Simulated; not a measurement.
# Magnetic state of GdGe2Pd2 from several starts

Wanted: the moments of GdGe2Pd2 and the energy of each order that was tried.

Method: LDA with U = 6 eV on Gd f; plane-wave spin-polarised DFT, collinear, default PAW files, self-consistent single point.

Most raw output is cut from this account.

## 1. Starting point

The structure is tetragonal, space group I4/mmm (No. 139). The conventional cell has a = 4.254 Å, b = 4.254 Å, c = 10.160 Å, α = 90.00°, β = 90.00°, γ = 90.00°. Nearest to Gd lie 8 Ge at 3.25 Å and 8 Pd at 3.31 Å. Nearest to Ge lie 1 Ge at 2.44 Å and 4 Pd at 2.50 Å and 4 Gd at 3.25 Å. Nearest to Pd lie 4 Ge at 2.50 Å and 4 Pd at 3.01 Å and 4 Gd at 3.31 Å. Farther neighbours are not listed.

Structure file:

```cif
data_structure
_symmetry_space_group_name_H-M 'I4/mmm'
_symmetry_Int_Tables_number 139
_cell_length_a 4.2542
_cell_length_b 4.2542
_cell_length_c 10.1597
_cell_angle_alpha 90.000
_cell_angle_beta 90.000
_cell_angle_gamma 90.000
_cell_volume 183.88
loop_
_atom_site_label
_atom_site_type_symbol
_atom_site_symmetry_multiplicity
_atom_site_Wyckoff_symbol
_atom_site_fract_x
_atom_site_fract_y
_atom_site_fract_z
_atom_site_occupancy
Gd1 Gd 2 a 0.00000 0.00000 0.00000 1
Ge1 Ge 4 e 0.50000 0.50000 0.11991 1
Pd1 Pd 4 d 0.50000 0.00000 0.25000 1
```

## 2. Start 1: ferro +

The first start has every moment pointing the same way.

The input, input.yaml:

```yaml
crystal:
  lattice:
    - [-2.12711654, 2.12711654, 5.07986169]
    - [2.12711654, -2.12711654, 5.07986169]
    - [2.12711654, 2.12711654, -5.07986169]
  atoms:
    - { symbol: Gd, position: [0.0, 0.0, 0.0], spin: 7.0 }
    - { symbol: Ge, position: [0.61991135, 0.61991135, 0.0] }
    - { symbol: Ge, position: [0.38008865, 0.38008865, 0.0] }
    - { symbol: Pd, position: [0.25, 0.75, 0.5] }
    - { symbol: Pd, position: [0.75, 0.25, 0.5] }
magnetization:
  spin_polarized: true
kpoints:
  mp_grid: { grid: [12, 12, 12] }
hamiltonian:
  xc: lda
  hubbard:
    sites: [{ species: Gd, l: f, u_eff: 6.0 }]
    projectors: ortho-atomic
scf:
  occupations: { method: fermi_dirac, width: 0.1 }
checkpoint:
  write: ground.run
  compress: false
  write_wavefunctions: false
  write_every: 100000
```

The run is started by

```sh
$ dft run input.yaml --threads 4 --pin off --max-ram 8192MiB --backend cpu --events-out ev --progress --plain --runs-dir out
```

Elapsed: 26 s, on 4 threads of AMD EPYC 9R14 (Zen 4), shared host; peak memory 1.7 GiB.

Site moment by atom:

```tsv
atom	site moment (μB)
Gd1	7.11
Ge2	-0.01
Ge3	-0.01
Pd4	0.00
Pd5	0.00
```

The run ends ferromagnetic, with moments up to 7.11 μB.

## 3. Order 2, typed as antiferro q=(0,0,1/2) +−

Wavevectors q are in fractions of the reciprocal vectors of the first cell as typed.

Opposed moments come next; the k mesh has the same density, so that energies compare.

This order needs a doubled cell of 10 atoms.

input.yaml, the sections that differ from step 2:

```yaml
crystal:
  lattice:
    - [-2.12711654, 2.12711654, 5.07986169]
    - [2.12711654, -2.12711654, 5.07986169]
    - [4.25423308, 4.25423308, -10.15972338]
  atoms:
    - { symbol: Gd, position: [0.0, 0.0, 0.0], spin: 7.0 }
    - { symbol: Gd, position: [0.0, 0.0, 0.5], spin: -7.0 }
    - { symbol: Ge, position: [0.61991135, 0.61991135, 0.0] }
    - { symbol: Ge, position: [0.61991135, 0.61991135, 0.5] }
    - { symbol: Ge, position: [0.38008865, 0.38008865, 0.0] }
    - { symbol: Ge, position: [0.38008865, 0.38008865, 0.5] }
    - { symbol: Pd, position: [0.25, 0.75, 0.25] }
    - { symbol: Pd, position: [0.25, 0.75, 0.75] }
    - { symbol: Pd, position: [0.75, 0.25, 0.25] }
    - { symbol: Pd, position: [0.75, 0.25, 0.75] }
kpoints:
  mp_grid: { grid: [12, 12, 6] }
# magnetization, hamiltonian, scf, checkpoint: as in step 2
```

Elapsed: 61 s, on 4 threads; peak memory 4.5 GiB.

Site moment by atom:

```tsv
atom	site moment (μB)
Gd1	7.11
Gd2	-7.11
Ge3	0.00
Ge4	0.00
Ge5	0.00
Ge6	0.00
Pd7	0.00
Pd8	0.00
Pd9	0.00
Pd10	0.00
```

The run ends antiferromagnetic, with moments up to 7.11 μB, 0.393 meV an atom below the first run in free energy.

## 4. Order 3, typed as antiferro q=(1/2,1/2,1/2) +−

The density is converged from the given moments; the state reached depends on that start.

The cell is doubled to 10 atoms to hold this order.

This run holds the same structure in another cell (a 5.904 → 11.807 Å, b 5.904 → 10.160 Å, c 11.807 → 4.254 Å, α 137.8 → 90.0°, β 137.8 → 68.9°, γ 61.3 → 30.6°).

input.yaml, the sections that differ from step 3:

```yaml
crystal:
  lattice:
    - [-4.25423308, 4.25423308, 10.15972338]
    - [0.0, 0.0, 10.15972338]
    - [0.0, 4.25423308, 0.0]
  atoms:
    - { symbol: Gd, position: [0.0, 0.0, 0.0], spin: 7.0 }
    - { symbol: Gd, position: [0.5, 0.0, 0.0], spin: -7.0 }
    - { symbol: Ge, position: [0.0, 0.61991135, 0.0] }
    - { symbol: Ge, position: [0.5, 0.61991135, 0.0] }
    - { symbol: Ge, position: [0.0, 0.38008865, 0.0] }
    - { symbol: Ge, position: [0.5, 0.38008865, 0.0] }
    - { symbol: Pd, position: [0.5, 0.75, 0.5] }
    - { symbol: Pd, position: [0.0, 0.75, 0.5] }
    - { symbol: Pd, position: [0.0, 0.25, 0.5] }
    - { symbol: Pd, position: [0.5, 0.25, 0.5] }
kpoints:
  mp_grid: { grid: [6, 12, 12] }
# magnetization, hamiltonian, scf, checkpoint: as in step 3
```

Elapsed: 43 s, on 4 threads; peak memory 3.2 GiB.

Site moment by atom:

```tsv
atom	site moment (μB)
Gd1	7.11
Gd2	-7.11
Ge3	0.01
Ge4	-0.01
Ge5	0.01
Ge6	-0.01
Pd7	0.00
Pd8	0.00
Pd9	0.00
Pd10	0.00
```

The run ends antiferromagnetic, with moments up to 7.11 μB, 0.500 meV an atom below the first run in free energy.

## 5. Order 4, typed as antiferro q=(0,1/2,0) +−

A self-consistent run from these starting moments shows which magnetic state they lead to.

The cell is doubled to 10 atoms to hold this order.

This run holds the same structure in another cell (a 11.807 → 5.904 Å, b 10.160 → 11.807 Å, c 4.254 → 5.904 Å, α 90.0 → 137.8°, β 68.9 → 137.8°, γ 30.6 → 61.3°).

input.yaml, the sections that differ from step 4:

```yaml
crystal:
  lattice:
    - [-2.12711654, 2.12711654, 5.07986169]
    - [4.25423308, -4.25423308, 10.15972338]
    - [2.12711654, 2.12711654, -5.07986169]
  atoms:
    - { symbol: Gd, position: [0.0, 0.0, 0.0], spin: 7.0 }
    - { symbol: Gd, position: [0.0, 0.5, 0.0], spin: -7.0 }
    - { symbol: Ge, position: [0.61991135, 0.309955675, 0.0] }
    - { symbol: Ge, position: [0.61991135, 0.809955675, 0.0] }
    - { symbol: Ge, position: [0.38008865, 0.190044325, 0.0] }
    - { symbol: Ge, position: [0.38008865, 0.690044325, 0.0] }
    - { symbol: Pd, position: [0.25, 0.375, 0.5] }
    - { symbol: Pd, position: [0.25, 0.875, 0.5] }
    - { symbol: Pd, position: [0.75, 0.125, 0.5] }
    - { symbol: Pd, position: [0.75, 0.625, 0.5] }
kpoints:
  mp_grid: { grid: [12, 6, 12] }
# magnetization, hamiltonian, scf, checkpoint: as in step 4
```

Wall time 1.7 min (4 threads); peak memory 5.9 GiB; 6.6 min of CPU time.

The run ends antiferromagnetic, with moments up to 7.12 μB, 1.04 meV an atom below the first run in free energy.

## 6. Energies of the orders

Lowest of the starts tried; no proof of the ground state. Ranking, by row:

```tsv
typed order	final state	order kept	energy over the lowest (meV an atom)	energy (meV a magnetic atom)	largest moment (μB)	net moment (μB a cell)	atoms
antiferro q=(0,1/2,0) +-	antiferromagnetic	yes	0	0	7.122	0	10
antiferro q=(1/2,1/2,1/2) +-	antiferromagnetic	yes	0.538	2.692	7.114	0	10
antiferro q=(0,0,1/2) +-	antiferromagnetic	yes	0.645	3.226	7.111	0	10
ferro +	ferromagnetic	yes	1.039	5.193	7.107	7.209	5
```

## 7. Summary of results

- lowest state found: antiferromagnetic (typed antiferro q=(0,1/2,0) +−)
- largest site moment in that state: 7.12 μB
- net moment a cell in that state: 0 μB
- next state: antiferromagnetic, 2.69 meV a magnetic atom higher

What this shows: Of the runs that finished, the antiferromagnetic state from the start «antiferro q=(0,1/2,0) +−» lies lowest, with moments up to 7.12 μB, 2.7 meV a magnetic atom below the next, another antiferromagnetic state. The moments on Gd change by no more than 1 % between the orders, so they keep their size. These are free energies at a smearing of 0.1 eV; extrapolated to zero width the step to the next state is 3.26 meV a magnetic atom.

To bear in mind: Only free energies at a smearing of 0.1 eV are compared; with states at the Fermi level the differences shift at zero width. Only 4 distinct end states were reached, which is no proof of the ground state: further patterns and wavevectors are not in the ranking. The cell is a computed entry of a database, at its computed volume; whether it is the phase that this substance takes at low temperature was not checked, so the results belong to this structure alone. The 4f shell is half filled, so it carries no orbital moment to first order.

[Logs and program files are shortened in this print: banners, set-up blocks, solver, clock and traceback lines can be left out without a mark of their own.]

[Logs are printed without paths, hosts, clocks, repeated set-up lines and the standing remarks that a program may print on its own settings, such as how far it seeks lower states.]

[Hosts, paths, dates, database ids (printed as entryN), source tags and the programs' standing remarks are cut or masked in the printed files.]

[Where a cell is said to come from a database of computed structures, the database is the Materials Project.]
